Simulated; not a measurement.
# Charge state +1 of Ta_C in C (Fd-3m), part 2 of 2

Wanted: the geometry of Ta_C at charge +1 in C (Fd-3m), and the states that it brings. We take a cell of 128 host atoms with 1 C taken out and 1 Ta put in.

Plane-wave PAW DFT, PBEsol; relaxation and single points of a defect supercell at fixed charge in a uniform background.

So far: The structure; Geometry, PBEsol.

### 3. Levels and charges at this geometry

Level of this step: plane-wave PAW DFT, PBEsol; single point of a charged defect supercell on the structure relaxed with PBEsol; PAW set soft_1.

Defect states can disperse in a cell of this size, so the energy is taken again at a 2×2×2 shifted mesh, on the relaxed structure. This run also reports how far each state near the gap is spread.

The sampling is now a 2×2×2 shifted mesh.

File qp1.point/input.yaml:

```yaml
crystal:
  checkpoint: "../qp1.relax.run"
  host: checkpoint
total_charge: 1
basis:
  ecutwfc: 420
  xc_grid: 2
hamiltonian:
  xc: pbesol
  pseudopotentials: { kind: paw, paw: { folder: soft_1 }, xc_functional: pbe }
kpoints:
  mp_grid: { grid: [2, 2, 2], shift: [0.5, 0.5, 0.5] }
scf:
  occupations: { method: fermi_dirac, width: 0.01 }
  max_iter: 100
output:
  forces: true
  eigenvalues: true
  charged_corrections:
    epsilon: 5.87
    static_epsilon: 5.87
    defect_position: [0.5, 0.5, 0.5]
  eigenstates: { localisation: true }
  populations: true
  band_densities: [{ bands: [v1, v1] }, { bands: [c1, c1] }]
  write_density: true
  write_potential: true
  volumetric_format: npy
checkpoint:
  read: "../qp1.relax.run"
  write: "../qp1.point.run"
  compress: false
  write_wavefunctions: false
  write_every: 100000
```

Started as:

```sh
dft run input.yaml --threads 4 --pin off --max-ram 7536MiB --backend cpu --events-out ev --progress --plain --runs-dir out
```

Numbers of over 12 decimals in the logs are rounded to 6 here.

The log of the run:

```text
[...]
Warning: the atoms were moved onto the symmetric positions of the space group found under crystal.symmetry.tolerance 1.0e-5 (fractional; [...]
Warning: at least one further symmetry operation maps every atom of the structure, as the run holds it, onto an atom to within 2.24e-5 (fractional), and is not used: no operation is sought that the atoms, as the run holds them, miss by more than 2.00e-5, [...]
Warning: checkpoint.read: the run can stay near the saved state's solution: 6 site(s) moved relative to the saved geometry (max |Δs| = 1.552e-6 fractional); [...]
crystal.checkpoint: the structure is that of <dir>, a `relax` run, at its step 9: its result, under pbesol at a charge of 1 e; 128 atoms read, 0 with a starting moment; crystal.structure_sha256 for this input is
[...]
Crystal: 128 atoms, lattice volume = 718.100 Å³
Basis set: ecut = 420 eV, 14163 PW (Γ), exchange–correlation on 144×144×144 points (8 copies of the dense FFT grid, shifted against one another)
Bands: 388, of which v1, the nominal top of the filled ones, is band 260 counted from 1 (259 counted from 0)
Symmetry: 2 space group operations
[...]
k-points: 3 of 8 (time reversal used)
[...]
iter 1 solved again at ethr=5.69e-6 eV; its pass at ethr=3.10e-3 eV (dr2=2.96e-2 eV) is discarded
[...]
SCF iter   6: F=-41136.541045 eV  HF=-41136.541045 eV  |F-HF|=1.56e-8  |Δ(HF+E_count)|=   4.54e-7  Δρ=2.67e-6  dr2=4.12e-8  ethr=1.92e-11  ⟨swp⟩=11.7  Hψ=7927  notcnv=0
SCF 1 converged in 6 iterations: F = -41136.541045 eV  dr2 = 4.12e-8
[...]
SCF converged after 6 iterations
Free energy (F): -41136.541045 eV
[...]
Internal energy: -41136.541045 eV  (E = F + TS)
E sigma→0 (E₀):  -41136.541045 eV
Fermi energy:    15.310755 eV
[...]
--- Forces (eV/Å), atoms counted from 1 ---
  atom   1  C      0.03362167     0.03360235     0.03360235
  atom   2  C     -0.03661766    -0.03642854    -0.03642854
  [... 50 atoms left out ...]
  atom  53  C      0.10597206     0.00659339     0.00659339
  atom  54  C     -0.10272609     0.10916537     0.10916537
  [... 23 atoms left out ...]
  atom  78  C      0.10877285    -0.10206909     0.11026989
  [... 4 atoms left out ...]
  atom  83  C      0.00618494     0.00636612     0.10639129
  atom  84  C      0.10877285     0.11026989    -0.10206909
  atom  85  Ta    -0.22913637    -0.23280637    -0.23280637
  atom  86  C     -0.04435151    -0.04656100    -0.04656100
  atom  87  C      0.04564088     0.04583970     0.01849525
  [... 5 atoms left out ...]
  atom  93  C      0.04564088     0.01849525     0.04583970
  [... 23 atoms left out ...]
  atom 117  C      0.01726987     0.04558616     0.04558616
  [... 11 atoms left out ...]
  max |Σ_I F_I| component: 5.39e-5 eV/Å
--- Charged-cell corrections in eV (Makov–Payne, q = +1.000 e, ε = 5.870) ---
[...]
E_corr1          = +0.395605  (monopole, q²α_M/2εL)
[...]
--- Band table (eV) ---
[...]
[... further k-points left out ...]
--- Löwdin populations: 128 sites ---
  site symbol       q [e]
     0      C      3.9821
     1      C      3.9829
  [... 50 atoms left out ...]
    52      C      3.9976
    53      C      4.0947
  [... 23 atoms left out ...]
    77      C      4.0946
  [... 4 atoms left out ...]
    82      C      3.9976
    83      C      4.0946
    84     Ta     12.0338
    85      C      4.2073
    86      C      3.9792
  [... 5 atoms left out ...]
    92      C      3.9792
  [... 23 atoms left out ...]
   116      C      3.9792
  [... 11 atoms left out ...]
  spilling = 0.003257 (of n_electrons = 520.000000)
--- Band densities, each state counted as filled ---
  window                                       electrons  max residual (eV)  cut levels
  bands: [v1, v1]                               2.000000             3.3e-9           1
  bands: [c1, c1]                               2.000000             1.6e-4           1
```

It took 1.7 min on 4 threads of Arm Neoverse V1, shared host; peak memory 4 GiB; 6.6 min of CPU time.

Reading the cycles: dr2 is the Hartree energy of the density residual (eV), the measure of convergence; HF is the Harris–Foulkes estimate of the energy, which meets the free energy F at convergence.

Under PBEsol at a 2×2×2 shifted mesh the largest force component on this structure is 0.23 eV/Å, so it isn't at rest in these settings.

States next to the filling edge at the first k-point, on the run's own zero (eigenstates.tsv). The participation number counts the atoms that a state is spread over, of 128; bands count from 0.

| spin | band | energy (eV) | occupation | participation | largest share on | share |
| --- | --- | --- | --- | --- | --- | --- |
| both | 254 | 12.744 | 2.00 | 36.9 | C86 | 0.13 |
| both | 255 | 13.083 | 2.00 | 28.0 | Ta85 | 0.12 |
| both | 256 | 13.083 | 2.00 | 27.9 | Ta85 | 0.12 |
| both | 257 | 13.240 | 2.00 | 98.8 | C86 | 0.04 |
| both | 258 | 13.761 | 2.00 | 89.0 | Ta85 | 0.05 |
| both | 259 | 13.761 | 2.00 | 89.0 | Ta85 | 0.05 |
| both | 260 | 16.898 | 0.00 | 4.7 | Ta85 | 0.45 |
| both | 261 | 16.898 | 0.00 | 4.7 | Ta85 | 0.45 |
| both | 262 | 18.126 | 0.00 | 46.2 | Ta85 | 0.08 |
| both | 263 | 18.126 | 0.00 | 46.2 | Ta85 | 0.08 |
| both | 264 | 18.167 | 0.00 | 50.7 | Ta85 | 0.07 |

Under PBEsol at the first k-point of a 2×2×2 shifted mesh, the highest filled state is spread over 89 of 128 atoms, and the lowest empty one, 3.14 eV above it, is spread over 5 of 128 atoms.

Löwdin populations of the atoms near the centre, and their excess over far atoms of the same element, which can also hold differences between inequivalent host sites (the log counts sites from 0):

| atom | distance from the centre (Å) | electrons | excess |
| --- | --- | --- | --- |
| Ta85 | 0.49 | 12.034 | - |
| C86 | 1.59 | 4.207 | 0.225 |
| C54 | 1.92 | 4.095 | 0.112 |
| C84 | 1.92 | 4.095 | 0.112 |
| C78 | 1.92 | 4.095 | 0.112 |
| C93 | 2.51 | 3.979 | -0.003 |
| C87 | 2.51 | 3.979 | -0.003 |
| C117 | 2.51 | 3.979 | -0.003 |

Smooth density of the highest filled band in the ac plane at fractional y = 0.500, through the centre, with atoms of C and Ta within 0.45 Å of it.

Ten steps, logarithmic in the rise over the least value, from '_' (0.000 Å⁻³) to '@' (0.073 Å⁻³), each cell a mean:
```
####++..__....--==::____..--====::......::====....::::--
**##++::____..::--::______::====::______..====--______--
++**++----::..::--::______..--==--..______--====::____::
--==++**##**==..::::::::::....::----::::....--====::....
....++##%%%%##--::::::--====::..::--====--..__--======--
--::--++**####****--..::==++==--..::--====--....::--====
==--......::++####==..__::--++++--____..::====..__....::
----::__..--++**++--..__..::==++--..____..--==--..____..
::----....--==--==++++==::..--==--..______::==--..____..
::--====------::++%%%%%%**::..::::::::::::..::----::....
--::--++**++++--==##@@@@%%++____..--==++==::..::======--
====..--++****++--==##%%%%**::____::--++++==--..::======
====::..--++++++==::--**%%%%****--....::--==++::__..::--
------____..::----::--**%%%%%%@@##==::....--==--..____..
::----..______..--::..--++++##@@@@##--____..----..______
__::--::..........::::::::::++%%@@##==::--::::::::......
..__..::--------::..::----==--==****--++##++::::--------
--..__..::----==--::..::==++++==::::==**%%##--..::::----
====::____..::----::__..--++**++--====++++**%%++::......
--==::______..----::____::==****==::--::::**%%##++..__..
::----..______..::::..____::==**++::..__..++####++::____
..::--::::..____..::::::::....--==--::....--****++====--
--__..----==--..__::----====--::::--------..::--++**####
++--....::--==--::....::--====--::::----==--....==**####
```
Columns run along a (10.1 Å), rows up along c (10.1 Å). Atoms in or near the plane, at fractional coordinates: C at (0.00, 0.00), C at (0.00, 0.25), C at (0.00, 0.50), C at (0.00, 0.75), C at (0.25, 0.00), C at (0.25, 0.25), C at (0.24, 0.50), C at (0.24, 0.76), C at (0.50, 0.00), C at (0.50, 0.24), Ta at (0.48, 0.48), C at (0.50, 0.75), C at (0.75, 0.00), C at (0.76, 0.24) and more.

Smooth density of the lowest empty band in the ac plane at fractional y = 0.500, through the centre, with atoms of C and Ta within 0.45 Å of it.

Ten steps, logarithmic in the rise over the least value, from '_' (0.00 Å⁻³) to '@' (0.30 Å⁻³), each cell a mean:
```
__________________________....::::..____________________
__________________________..........____________________
__________________________..::::..______________________
____....________..________..::--::______________________
______..__________..______..::::::..____________________
____________....__________::::::....____________________
____________::--::..::....--++==--..____________________
__..____......::....--==--::--==--::..__________________
__..::....----::....==****++::..::::....____..______....
....====..--====..::--##%%##++--....::--::..::::..__..::
::..--++==::++==::==****@@@@##==--..--====..::--::....::
::::..--==----==::++%%@@%%%%##****==::==++::..::::......
....__..::::::::..==##@@@@##%%@@%%**==::::::............
__________..__......++##@@@@%%%%@@##++--..______________
______________..--::..==##@@@@**++**++--::______________
________________::----..--**##**--::::::..__..__________
____________....__::--::....::::..........____..________
____________......__......::======--..::--..____________
____________......______..::--==++==::..::..____________
________________________..::--::::::::..________________
__________________________::====--..________....________
__________________________..::====--..______......______
__________________________......::::....________________
__________________________..::::..______________________
```
Columns run along a (10.1 Å), rows up along c (10.1 Å). Atoms in or near the plane, at fractional coordinates: C at (0.00, 0.00), C at (0.00, 0.25), C at (0.00, 0.50), C at (0.00, 0.75), C at (0.25, 0.00), C at (0.25, 0.25), C at (0.24, 0.50), C at (0.24, 0.76), C at (0.50, 0.00), C at (0.50, 0.24), Ta at (0.48, 0.48), C at (0.50, 0.75), C at (0.75, 0.00), C at (0.76, 0.24) and more.

Electrostatic potential energy in the ac plane at fractional y = 0.500, through the centre, with atoms of C and Ta within 0.45 Å of it. With pseudopotentials it is smooth inside the atoms' cores, unlike the true potential.

Values in eV, 13 rows by 16 columns, each cell a mean:
```
-24   2  13   0 -23   2  13  -1 -24   2  13  -1 -25   1  13   0
  2  -4  11  11   3  -3  11  12   3  -3  11  12   3  -3  11  12
-14  -5   0 -27 -15  -6   2 -20 -14  -7   2 -20 -13  -7   1 -21
-33   2  12 -11 -28   5  12 -11 -33   2  12 -11 -33   1  12 -11
  2   3  13  11   3   8  12  12   4   2  13  13   3   3  13  13
 -6 -10   1 -14  -4   3  -7  -9   3  -8   3  -9  -5 -11   2 -10
-37   2   8 -25 -35   1 -20 -44 -27   5  10 -21 -37   1   9 -21
 -2   5  14  11  -1   5   3 -22 -28  -1  13  11  -2   5  14  11
  0 -12   5   1   0 -10   5   1   1   3   9   5   1 -11   5   1
-34   1   6 -26 -34   1   6 -25 -33   0   5 -21 -34  -2   6 -26
-12   4  14   7 -12   4  14   5 -17   0  13   7 -16  -1  13   8
  3  -9   8   8   3  -9   8   9   3  -7   9   9   4  -8   8   9
-25  -2   3 -27 -25  -2   3 -26 -24  -3   3 -26 -24  -3   2 -27
```
Columns run along a (10.1 Å; values clipped at the 3rd and 97th percentile), rows up along c (10.1 Å). Atoms in or near the plane, at fractional coordinates: C at (0.00, 0.00), C at (0.00, 0.25), C at (0.00, 0.50), C at (0.00, 0.75), C at (0.25, 0.00), C at (0.25, 0.25), C at (0.24, 0.50), C at (0.24, 0.76), C at (0.50, 0.00), C at (0.50, 0.24), Ta at (0.48, 0.48), C at (0.50, 0.75), C at (0.75, 0.00), C at (0.76, 0.24) and more.

### 4. Outcome

| Quantity | Value |
| --- | --- |
| charge | +1 |
| total moment | none, the run has no spin polarisation |
| energy gained in the first finished relaxation of this state as set up | 27.82 eV, from the randomly displaced start |
| largest displacement from the ideal sites | 0.49 Å |
| neighbours of Ta85 | C 1.84, C 1.84, C 1.84, C 2.08, C 2.20, C 2.20, C 2.20 Å |
| correction by place-levels, image charge and alignment (PBEsol) | 0.75 eV |
| move of Ta85 off its site | 0.49 Å |
| highest filled state at the first k-point | spread over 89 of 128 atoms |
| lowest empty state at the first k-point | 3.14 eV above it, spread over 5 of 128 atoms |

What this shows: At charge +1 the cell relaxes by 27.82 eV from its start (a figure that depends in part on that start) in its first finished relaxation; after the last one (PBEsol) atoms stand up to 0.49 Å from the ideal sites; at the first k-point the highest filled state is spread over 89 of 128 atoms and the lowest empty one lies 3.14 eV above it. place-levels (PBEsol) holds charge +1 at 0 μB, and puts (+1/0) at 2.22 eV above the valence top, with a gap of 4.02 eV. The energy fell by 27.815 eV from the randomly displaced start; against the sites as typed, Ta85 ends farthest off, by 0.49 Å, once the mean shift is taken out. Against a neutral run at the same places, place-levels reads the difference in charge as narrow (1.02 Å where it is widest against the cell, wide from 1.42 Å); the carrier so read can be that of either run. What this leaves open: PBEsol makes the gap too small and tends to spread out bound carriers; spin–orbit coupling, which can matter with heavy atoms, is left out; force components of up to 0.23 eV/Å remain in a run at the final settings.

[Logs are printed without paths, hosts, clocks, repeated set-up lines and the standing remarks that a program may print on its own settings, such as how far it seeks lower states.]

[Hosts, paths, dates, database ids (printed as entryN), source tags and the programs' standing remarks are cut or masked in the printed files.]

[A defect's name tells the site on which it was built; relaxed atoms can leave that site.]

[For some hosts the program warned that the k-mesh of the response run may be too coarse for force constants and the static dielectric constant; such warnings are not shown here.]
